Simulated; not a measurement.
# Sensitivity of the G0W0 gap of Ga2Se3 (Cc)

A base run on Ga2Se3 (Cc), then changed inputs.

Program: an electronic-structure code. Level of theory: G0W0 on LDA, plane waves, PAW; PAW set soft_1. Results are calculated unless marked as measured.

### Step 1. Starting point

The structure is monoclinic, space group Cc (No. 9). The conventional cell has a = 6.660 Å, b = 11.650 Å, c = 6.660 Å, α = 90.00°, β = 108.12°, γ = 90.00°. Nearest to Ga lie 4 Se at 2.32 to 2.47 Å. Nearest to Ga lie 4 Se at 2.34 to 2.48 Å. Nearest to Se lie 3 Ga at 2.47 Å. Se has 3 Ga at 2.42 to 2.48 Å nearest. Nearest to Se lie 2 Ga at 2.32 to 2.34 Å. Farther neighbours and most contacts between anions are not listed.

The cell and positions come from the Crystallography Open Database and are kept as given unless a step says otherwise.

### Step 2. The base run: 2×2×2 mesh, 476 empty bands, screening to 90 eV, PAW set soft_1 files

Now the one-shot GW correction: screening in the RPA, then the self-energy of the levels asked for. This step takes PAW set soft_1 files.

File input.yaml:

```yaml
crystal:
  lattice:
    - [3.33, -5.825, 0.0]
    - [3.33, 5.825, 0.0]
    - [-2.0713146338, 0.0, 6.3297121331]
  atoms:
    - { symbol: Ga, position: [0.2131, 0.7267, 0.9967] }
    - { symbol: Ga, position: [0.7267, 0.2131, 0.4967] }
    - { symbol: Ga, position: [0.5798, 0.4202, 0.0] }
    - { symbol: Ga, position: [0.4202, 0.5798, 0.5] }
    - { symbol: Se, position: [0.6161, 0.1017, 0.1073] }
    - { symbol: Se, position: [0.1017, 0.6161, 0.6073] }
    - { symbol: Se, position: [0.2504, 0.414, 0.1116] }
    - { symbol: Se, position: [0.414, 0.2504, 0.6116] }
    - { symbol: Se, position: [0.9481, 0.7895, 0.1368] }
    - { symbol: Se, position: [0.7895, 0.9481, 0.6368] }
kpoints:
  mp_grid: { grid: [2, 2, 2] }
hamiltonian:
  xc: lda
  pseudopotentials: { kind: paw, paw: { folder: soft_1 }, xc_functional: pbe }
scf:
  occupations: { method: fixed }
gw:
  n_empty_bands: 476
  ecut_chi: 90
  qp_bands: [v3, c3]
  qp_kpoints: band_edges
  screening: { model: contour_deformation }
```

Started as:

```console
> dft run input.yaml --threads 3 --pin off --max-ram 92160MiB --backend cuda --events-out ev --progress --plain --runs-dir out --devices 1 --max-vram 13GiB
```

Numbers of over 12 decimals in the logs are rounded to 6 here.

The program printed:

```text
GPUs: using 1 of 1 available (devices: 1).
Engine: dft, x86_64-unknown-linux-gnu
Pseudopotentials: kind: paw
Pseudopotential: Ga, paw, valence charge 13, recommended cutoff 420 eV (normal), soft_1/Ga.paw
Pseudopotential: Se, paw, valence charge 16, recommended cutoff 420 eV (normal), soft_1/Se.paw
Functional definition: SPW92
  exchange = slater_x
  correlation = pw_c
device memory: the entry about to start is reckoned to put 4.4 GiB on a device that reports 37.1 GiB free (of which the cap on the GPU budget leaves the run 13.0 GiB)
GPU FFT provider: cuFFT
GPU libraries: cuBLAS 13.8.2, cuFFT 12.4.0, cuSOLVER 12.3.4
Crystal: 10 atoms, lattice volume = 245.558 Å³
Basis set: ecut = 420 eV, 4803 PW (Γ)
Bands: 89, of which v1, the nominal top of the filled ones, is band 74 counted from 1 (73 counted from 0)
Symmetry: 2 space group operations
Space group: Cc (ITA 9), of the structure as read, at distance tolerance 6.3e-5 Å
k-points: 6 of 8
Non-local potential: Ga, projectors of the file, l = 0: 2, l = 1: 2, l = 2: 3, l = 3: 1
Non-local potential: Se, projectors of the file, l = 0: 2, l = 1: 2, l = 2: 3, l = 3: 1
PAW form: soft (Blöchl's): semilocal exchange-correlation on the pseudo side does not see the compensation charge
PAW frozen core: Ga, regenerated for the run's functional, and the local potential with it (the file was generated under x = pbe(κ = 0.804, μ = 0.219515), c = pbe(β = 0.066725))
PAW frozen core: Se, regenerated for the run's functional, and the local potential with it (the file was generated under x = pbe(κ = 0.804, μ = 0.219515), c = pbe(β = 0.066725))
PAW one-centre angular grid: Ga, 590 points (default); XC on 64 Gauss nodes
PAW one-centre angular grid: Se, 590 points (default); XC on 64 Gauss nodes
Initial density: superposition of atomic densities (chi_scale 0.1, normalization cell, long waves kept (reshape's long-wave potential 0.06 eV rms))
Initial wavefunctions: pseudopotential atomic-orbital guess
GPU buffer pool allocated for 91125 grid points (all kernels)
GPU transforms: local potential and band sums: pruned to the plane-wave sphere, on 45×45×45
Functional: x = slater, c = lda
SCF iter   1: F=—  HF=-47135.057170 eV  |F-HF|=—  |Δ(HF+E_count)|=         —  Δρ=5.39e-2  dr2=6.34e0  ethr=3.10e-3  ⟨swp⟩=4.3  Hψ=1639  notcnv=0  defer=77
preconditioner: auto → Resta (q_TF=auto, 2.508 Å⁻¹)  ε∞=3.1  [insulator: Δε(μ)=0.953 eV  Ē_g=15.196 eV  n_scr=64 (ndim 8)  ℏωp=22.2 eV  f_vac=0.016  ε∞_Penn≈3.1]
SCF iter   2: F=—  HF=-47133.235446 eV  |F-HF|=—  |Δ(HF+E_count)|=    1.82e0  Δρ=2.22e-2  dr2=8.97e-1  ethr=3.10e-3  ⟨swp⟩=2.0  Hψ=908  notcnv=0  defer=68
SCF iter   3: F=—  HF=-47132.787217 eV  |F-HF|=—  |Δ(HF+E_count)|=   4.48e-1  Δρ=9.70e-3  dr2=1.81e-1  ethr=6.06e-4  ⟨swp⟩=2.0  Hψ=751  notcnv=0  defer=73
[...]
NSCF: frozen V_eff on 1 k-points
device memory: the entry about to start is reckoned to put 1.4 GiB on a device that reports 37.1 GiB free (of which the cap on the GPU budget leaves the run 13.0 GiB)
NSCF: frozen V_eff on 1 k-points
SCF converged after 10 iterations
Free energy (F): -47132.699844 eV
Harris-Foulkes:  -47132.699844 eV  (|F-HF|=4.51e-10)
Internal energy: -47132.699844 eV  (E = F + TS)
E sigma→0 (E₀):  -47132.699844 eV
Fermi energy:    6.523452 eV
--- Per-component energies (eV) ---
  E_band       = -2747.432410
  E_kinetic    = 1114.520836
  E_local      = -23004.440634  (includes V_loc(G=0)·N_el)
  E_nonlocal   = -2465.098676
  E_hartree    = 12593.875420
  E_xc         = -758.751613
  E_vxc        = -766.461892  (∫ρ·V_xc dr)
  E_paw        = -19941.185069  (= ΣΔE_a)
  E_vpaw       = -2813.701982  (= ΣTr[D̂ρ^β])
  E_aug_tail   = -0.003135  (compensation charges beyond the density's cutoff)
  E_ewald      = -14691.835058
  E_core_change = 20.218085  (= ΣΔE_core)
  E_smearing   = -0.000000  (= −TS)
  E_closure    = -0.000000  (closes the sum)
  Σ components = -47132.699844   (vs F -47132.699844, Δ=0.00e0)
--- Band table (eV; the first three rows and the last of 6) ---
  k-point 0: bands = [... 70 lower, 5.5340, 6.0110, 6.3323, 6.5235, 7.5012, 8.1169, 8.9130, 9.3768, ... 11 higher]
  k-point 1: bands = [... 70 lower, 5.5777, 5.5777, 6.1077, 6.1077, 8.5353, 8.5353, 9.1811, 9.1811, ... 11 higher]
  k-point 2: bands = [... 70 lower, 4.8549, 5.0578, 5.5858, 6.3303, 8.8471, 9.0005, 9.1041, 9.6574, ... 11 higher]
  k-point 5: bands = [... 70 lower, 4.7636, 4.7636, 5.6638, 5.6638, 9.0590, 9.0590, 9.2421, 9.2421, ... 11 higher]
--- G₀W₀: contour deformation, 7 samples at zero and on the imaginary axis and 1 off it, 8 q-points, 476 empty bands' worth ---
  eigenvalues of the whole cell's RPA ε∞ on this k-mesh (on a slab, of 1 + 4πα/V) = 13.1869, 15.1813, 20.5375; static W/v taken at q = 0 is 0.062130
  gw.qp_kpoints: band_edges: 6 of 6 stored k-points solved, in 1 pass; an edge of the gap read off the rows below is read off those points alone
    ik  band        ε_KS         Σx   Σc(E_QP)       V_xc       Z   E_QP_lin       E_QP  E_QP is
     0    72      6.0110   -18.5813     1.9640   -16.3620  0.7325     5.7531     5.7557  root
     0    73      6.3323   -18.2063     2.0247   -15.9099  0.7269     6.0575     6.0607  root
     0    74      6.5235   -18.0978     2.0800   -15.7292  0.7246     6.2313     6.2349  root
     0    75      7.5012   -10.3650    -3.8245   -14.8601  0.7527     8.1964     8.1717  root
     0    76      8.1169    -9.6685    -3.9233   -14.2182  0.7514     8.7642     8.7433  root
     0    77      8.9130    -8.3606    -4.1570   -13.0355  0.7502     9.4446     9.4309  root
     1    72      5.5777   -18.1804     2.0791   -15.8281  0.7283     5.3013     5.3044  root
     1    73      6.1077   -17.8183     2.1785   -15.3366  0.7205     5.8002     5.8046  root
[...]
5    74      5.6638   -17.0760     2.3421   -14.4064  0.7076     5.3303     5.3364  root
     5    75      9.0590    -9.4033    -4.0752   -14.0673  0.7475     9.6664     9.6478  root
     5    76      9.0590    -9.4033    -4.0752   -14.0673  0.7475     9.6664     9.6478  root
     5    77      9.2421   -10.3396    -4.1003   -15.0617  0.7407     9.8854     9.8640  root
```

Wall time 22 s (1 × NVIDIA H100 80GB HBM3 (shared by 6 runs) with 3 threads of AMD EPYC 7R13 (Zen 3), shared host); peak memory 1.7 GiB; 40 s of CPU time.

In the SCF lines HF is the Harris–Foulkes energy and dr2 the Hartree energy of the density residual, in eV; the loop may stop once dr2 is under the threshold and the program's other checks hold. Hψ counts applications of the Hamiltonian.

Numbers from this step:

```yaml
bands_summed: 550
rpa_eps_infinity_on_this_mesh_eigenvalues: 13.19, 15.18, 20.54
plane_waves_in_the_screening_matrix: 471
q_points_in_the_mesh: 8
g0w0_gap_on_the_mesh: 1.937 eV
k_of_the_valence_top: 0, 0, 0
k_of_the_conduction_bottom: 0, 0, 0
starting_gap_on_the_mesh: 0.9778 eV
z_at_the_valence_top: 0.7246
z_at_the_conduction_bottom: 0.7527
least_direct_g0w0_gap_on_the_computed_points: 1.937 eV
```

The gap on the mesh goes from 0.98 eV to 1.94 eV, a correction of +0.96 eV. Between the two edge states, bare exchange in place of the xc potential would open the gap by 6.86 eV, and correlation takes back 5.90 eV.

### Step 3. Variant: coarser q mesh

Changes to input.yaml since step 2:

```diff
@@ -24,4 +24,4 @@
 gw:
-  n_empty_bands: 476
-  ecut_chi: 90
+  n_empty_bands: 557
+  ecut_chi: 100
   qp_bands: [v3, c3]
@@ -29 +29,2 @@
   screening: { model: contour_deformation }
+  q_mesh: [1, 1, 1]
```

The program printed:

```text
GPUs: using 1 of 1 available (devices: 1).
[...]
GPU FFT provider: cuFFT
GPU libraries: cuBLAS 13.8.2, cuFFT 12.4.0, cuSOLVER 12.3.4
Crystal: 10 atoms, lattice volume = 245.558 Å³
Basis set: ecut = 420 eV, 4803 PW (Γ)
Bands: 89, of which v1, the nominal top of the filled ones, is band 74 counted from 1 (73 counted from 0)
[... 1 set-up line as in the run before ...]
[...]
k-points: 6 of 8
[...]
GPU buffer pool allocated for 91125 grid points (all kernels)
[...]
SCF iter   1: F=—  HF=-47135.057170 eV  |F-HF|=—  |Δ(HF+E_count)|=         —  Δρ=5.39e-2  dr2=6.34e0  ethr=3.10e-3  ⟨swp⟩=4.3  Hψ=1639  notcnv=0  defer=77
[...]
SCF iter  10: F=-47132.699844 eV  HF=-47132.699844 eV  |F-HF|=4.51e-10  |Δ(HF+E_count)|=   5.38e-8  Δρ=2.41e-6  dr2=1.31e-8  ethr=6.76e-11  ⟨swp⟩=10.3  Hψ=2470  notcnv=0
SCF 1 converged in 10 iterations: F = -47132.699844 eV  dr2 = 1.31e-8
[...]
NSCF: frozen V_eff on 6 k-points
[...]
G₀W₀ screening: q 1/1
[... further progress lines ...]
[...]
SCF converged after 10 iterations
Free energy (F): -47132.699844 eV
[...]
Internal energy: -47132.699844 eV  (E = F + TS)
E sigma→0 (E₀):  -47132.699844 eV
Fermi energy:    6.523452 eV
[...]
--- Band table (eV; the first three rows and the last of 6) ---
  k-point 0: bands = [... 70 lower, 5.5340, 6.0110, 6.3323, 6.5235, 7.5012, 8.1169, 8.9130, 9.3768, ... 11 higher]
  k-point 1: bands = [... 70 lower, 5.5777, 5.5777, 6.1077, 6.1077, 8.5353, 8.5353, 9.1811, 9.1811, ... 11 higher]
  k-point 2: bands = [... 70 lower, 4.8549, 5.0578, 5.5858, 6.3303, 8.8471, 9.0005, 9.1041, 9.6574, ... 11 higher]
  k-point 5: bands = [... 70 lower, 4.7636, 4.7636, 5.6638, 5.6638, 9.0590, 9.0590, 9.2421, 9.2421, ... 11 higher]
[...]
bands read: the sum over 631 bands ends inside a degenerate multiplet in 2 slots, whose members it reads at an even weight; the widest, k=1: bands 631 to 632 (counted from 1) at 1/2 each
[...]
0    72      6.0110   -19.5733     2.9195   -16.3620  0.6906     5.7135     5.7194  root
     0    73      6.3323   -19.0601     2.8673   -15.9099  0.6879     6.0439     6.0495  root
     0    74      6.5235   -18.9268     2.8999   -15.7292  0.6865     6.2196     6.2258  root
     0    75      7.5012    -9.3676    -4.9579   -14.8601  0.7051     8.0594     8.0358  root
     0    76      8.1169    -8.8941    -4.8639   -14.2182  0.7049     8.5933     8.5770  root
     0    77      8.9130    -7.6662    -5.0045   -13.0355  0.7052     9.2875     9.2777  root
     1    72      5.5777   -18.9670     2.8692   -15.8281  0.6896     5.3030     5.3080  root
     1    73      6.1077   -18.5990     2.9570   -15.3366  0.6855     5.7956     5.8023  root
[...]
5    74      5.6638   -17.5810     2.8879   -14.4064  0.6844     5.3711     5.3771  root
     5    75      9.0590    -8.7855    -4.8747   -14.0673  0.7064     9.4785     9.4661  root
     5    76      9.0590    -8.7855    -4.8747   -14.0673  0.7064     9.4785     9.4661  root
     5    77      9.2421    -9.6783    -4.9264   -15.0617  0.7038     9.7154     9.6992  root
```

Run time: 14 s. Hardware: 1 × NVIDIA H100 80GB HBM3 (shared by 6 runs) with 3 threads; peak memory 1.5 GiB.

Against the base:

```tsv
setting	base	variant
empty bands	476	557
screening cutoff (eV)	90	100
q mesh	-	[1, 1, 1]
```

```tsv
quantity	variant	base
starting gap on the mesh	0.978	0.978
G0W0 gap on the mesh	1.810	1.937
least direct G0W0 gap on the computed points	1.810	1.937
Z at the valence top	0.687	0.725
Z at the conduction bottom	0.705	0.753
```

### Step 4. Variant: larger pair-density box

Changes to input.yaml since step 3:

```diff
@@ -29,2 +29,2 @@
   screening: { model: contour_deformation }
-  q_mesh: [1, 1, 1]
+  ecutfock_ratio: 2
```

The program printed:

```text
GPUs: using 1 of 1 available (devices: 1).
[...]
GPU FFT provider: cuFFT
GPU libraries: cuBLAS 13.8.2, cuFFT 12.4.0, cuSOLVER 12.3.4
Crystal: 10 atoms, lattice volume = 245.558 Å³
Basis set: ecut = 420 eV, 4803 PW (Γ)
Bands: 89, of which v1, the nominal top of the filled ones, is band 74 counted from 1 (73 counted from 0)
[... 1 set-up line as in the run before ...]
[...]
k-points: 6 of 8
[...]
GPU buffer pool allocated for 91125 grid points (all kernels)
[...]
SCF iter   1: F=—  HF=-47135.057170 eV  |F-HF|=—  |Δ(HF+E_count)|=         —  Δρ=5.39e-2  dr2=6.34e0  ethr=3.10e-3  ⟨swp⟩=4.3  Hψ=1639  notcnv=0  defer=77
[...]
SCF iter  10: F=-47132.699844 eV  HF=-47132.699844 eV  |F-HF|=4.51e-10  |Δ(HF+E_count)|=   5.38e-8  Δρ=2.41e-6  dr2=1.31e-8  ethr=6.76e-11  ⟨swp⟩=10.3  Hψ=2470  notcnv=0
SCF 1 converged in 10 iterations: F = -47132.699844 eV  dr2 = 1.31e-8
[...]
G₀W₀ screening: q 1/6
[... further progress lines ...]
[...]
SCF converged after 10 iterations
Free energy (F): -47132.699844 eV
[...]
Internal energy: -47132.699844 eV  (E = F + TS)
E sigma→0 (E₀):  -47132.699844 eV
Fermi energy:    6.523452 eV
[...]
--- Band table (eV; the first three rows and the last of 6) ---
  k-point 0: bands = [... 70 lower, 5.5340, 6.0110, 6.3323, 6.5235, 7.5012, 8.1169, 8.9130, 9.3768, ... 11 higher]
  k-point 1: bands = [... 70 lower, 5.5777, 5.5777, 6.1077, 6.1077, 8.5353, 8.5353, 9.1811, 9.1811, ... 11 higher]
  k-point 2: bands = [... 70 lower, 4.8549, 5.0578, 5.5858, 6.3303, 8.8471, 9.0005, 9.1041, 9.6574, ... 11 higher]
  k-point 5: bands = [... 70 lower, 4.7636, 4.7636, 5.6638, 5.6638, 9.0590, 9.0590, 9.2421, 9.2421, ... 11 higher]
[...]
0    72      6.0110   -18.5813     1.9168   -16.3620  0.7322     5.7048     5.7086  root
     0    73      6.3323   -18.2063     1.9782   -15.9099  0.7265     6.0097     6.0142  root
     0    74      6.5235   -18.0978     2.0345   -15.7292  0.7242     6.1843     6.1894  root
     0    75      7.5012   -10.3650    -3.8674   -14.8601  0.7525     8.1492     8.1289  root
     0    76      8.1169    -9.6685    -3.9631   -14.2182  0.7513     8.7210     8.7036  root
     0    77      8.9130    -8.3606    -4.1898   -13.0355  0.7502     9.4097     9.3981  root
     1    72      5.5777   -18.1804     2.0332   -15.8281  0.7280     5.2542     5.2586  root
     1    73      6.1077   -17.8183     2.1344   -15.3366  0.7202     5.7546     5.7605  root
[...]
5    74      5.6638   -17.0760     2.3019   -14.4064  0.7073     5.2887     5.2961  root
     5    75      9.0590    -9.4033    -4.1140   -14.0673  0.7474     9.6247     9.6090  root
     5    76      9.0590    -9.4033    -4.1140   -14.0673  0.7474     9.6247     9.6090  root
     5    77      9.2421   -10.3396    -4.1430   -15.0617  0.7405     9.8391     9.8213  root
```

The job ended after 26 s (1 × NVIDIA H100 80GB HBM3 (shared by 6 runs) with 3 threads; peak memory 1.8 GiB; 30 s of CPU time).

The G0W0 gap on the mesh is 1.939 eV.

Against the base:

```tsv
setting	base	variant
empty bands	476	557
screening cutoff (eV)	90	100
ecutfock ratio	-	2
```

```tsv
quantity	variant	base
starting gap on the mesh	0.978	0.978
G0W0 gap on the mesh	1.939	1.937
least direct G0W0 gap on the computed points	1.939	1.937
Z at the valence top	0.724	0.725
Z at the conduction bottom	0.753	0.753
```

### Step 5. Outcome

```json
{"base": "1.94 eV, 22 s", "coarser q mesh": "1.81 eV, 14 s", "larger pair-density box": "1.94 eV, 26 s"}
```

**Reading.** Coarser q mesh: the gap moves by −0.13 eV; such settings are too crude to quote. The variant differs from the base in empty bands, screening cutoff and q mesh together, so the change can't be laid to one of them. Larger pair-density box: the gap moves by +0.003 eV. The variant differs from the base in empty bands, screening cutoff and ecutfock ratio together, so the change can't be laid to one of them. All runs here use a coarse mesh and modest cutoffs; they test settings and are not final values. The 2×2×2 mesh is coarse for this cell (its supercell is 13 Å along the shortest edge). The RPA ε∞ on it, from the LDA start, is 13.19, 15.18 and 20.54; such meshes misread the long-range screening, most where the gap is narrow. The many-body steps are scalar-relativistic: spin-orbit coupling is not in them.

[Paths, hosts, dates, memory and timing lines, banners, echoed tables and standing remarks are left out of the program output.]

[Logs are printed without paths, hosts, clocks, repeated set-up lines and the standing remarks that a program may print on its own settings, such as how far it seeks lower states.]

[Runs of the session that timed out or met a known fault of the program may be left out.]

[Cells called generated may have been cut or substituted from an entry of the Crystallography Open Database or the Materials Project.]

[Hosts, paths, dates, database ids (printed as entryN), source tags and the programs' standing remarks are cut or masked in the printed files.]
